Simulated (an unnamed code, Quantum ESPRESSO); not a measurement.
## Zr (Zirconium): heat capacity C_V against temperature, fitted and tested on a withheld row

System: Zr (Zirconium), 2 Zr in the cell, space group P6_3/mmc. Cell as run: a = 3.229, b = 3.229, c = 5.159 Å, angles 90.0, 90.0, 120.0°, 2 atoms.

Method: DFT PBE, scalar-relativistic, plane waves, PseudoDojo norm-conserving pseudopotentials (Quantum ESPRESSO 7.5). Settings shared by all rows: cutoff 58 Ry, 15×15×8 k-mesh, Marzari-Vanderbilt occupations, smearing width 0.02 Ry, 3×3×2 q-mesh, acoustic sum rule “crystal”, DOS mesh 16×16×9. λ is 0.66 by Gaussian broadening on the dense mesh and 0.56 by the unnamed code's sums without a broadening; neither is converged in the meshes. These are harmonic frequencies at zero temperature: anharmonic shifts and linewidths and thermal expansion are left out. The relaxation ran at 58 Ry, under the 66 Ry recommended for these files; the stress of so short a basis can leave the cell about one per cent too small. The cutoff lies under the value recommended for these files.

Harmonic thermodynamic functions per atom, summed over the density of states scaled to three modes an atom; melting is ignored.

Computed values, one withheld:

| temperature (K) | heat capacity C_V (J/mol-atom/K) |
| --- | --- |
| 0 | 0.00 |
| 50 | 9.87 |
| 100 | 18.80 |
| 200 | 23.14 |
| 300 | 24.11 |
| 400 | ? |
| 500 | 24.64 |
| 600 | 24.73 |
| 700 | 24.79 |
| 800 | 24.82 |
| 900 | 24.85 |
| 1000 | 24.87 |

Q: Fit the rows given and predict the heat capacity C_V at temperature = 400 K.

**Law.** At high temperature the harmonic heat capacity approaches 3R as C_V = 3R (1 − Θ²/20T² + b/T⁴), a parabola in 1/T², with Θ the second-moment Debye temperature. Only rows above 0.85 × 3R are used. In symbols, C_V = c0 + c1 w + c2 w², w = 10⁴/T², with heat capacity C_V in J/mol-atom/K.

**Fit.** Least squares on 8 rows gives c0 = 24.9451, c1 = -7.7482 and c2 = 2.1114.

| temperature (K) | w | computed | fit | computed − fit |
| --- | --- | --- | --- | --- |
| 200 | 0.25 | 23.14 | 23.140 | 0.000 |
| 300 | 0.11111 | 24.11 | 24.110 | 0.000 |
| 500 | 0.04 | 24.64 | 24.639 | 0.001 |
| 600 | 0.027778 | 24.73 | 24.732 | -0.002 |
| 700 | 0.020408 | 24.79 | 24.788 | 0.002 |
| 800 | 0.015625 | 24.82 | 24.825 | -0.005 |
| 900 | 0.012346 | 24.85 | 24.850 | 0.000 |
| 1000 | 0.01 | 24.87 | 24.868 | 0.002 |

The intercept, 24.95, stands against 3R = 24.94 J/(mol K). From the linear term, Θ = √(−20 × 10⁴ c1 / c0) = 249 K.

**Prediction.** At temperature = 400 K, w = 0.0625, so the law predicts 24.469 J/mol-atom/K. The computed value is 24.47 J/mol-atom/K, within one unit of its last digit of the prediction. The row lies between fitted rows, so this is an interpolation. The miss is of the size of the rounding of the printed values.

Wall times in the study that this comes from, which may hold more runs than are used here (PBE, Zr, 2 atoms, k-mesh 15×15×8, cutoff 58 Ry, q-mesh 3×3×2), on shared hosts:

| program | run | hardware | wall time |
| --- | --- | --- | --- |
| Quantum ESPRESSO's ph.x | phonons by linear response | 8 MPI ranks of Intel Xeon at 2.70GHz | 48 min |
| Quantum ESPRESSO's matdyn.x | phonon density of states, Eliashberg function | 1 thread of Intel Xeon at 2.70GHz | 26 s |

Each time is that of one step. Some steps read the files of earlier runs, which need not all be listed here.

[Hosts, paths, dates, database ids (printed as entryN), source tags and the programs' standing remarks are cut or masked in the printed files.]
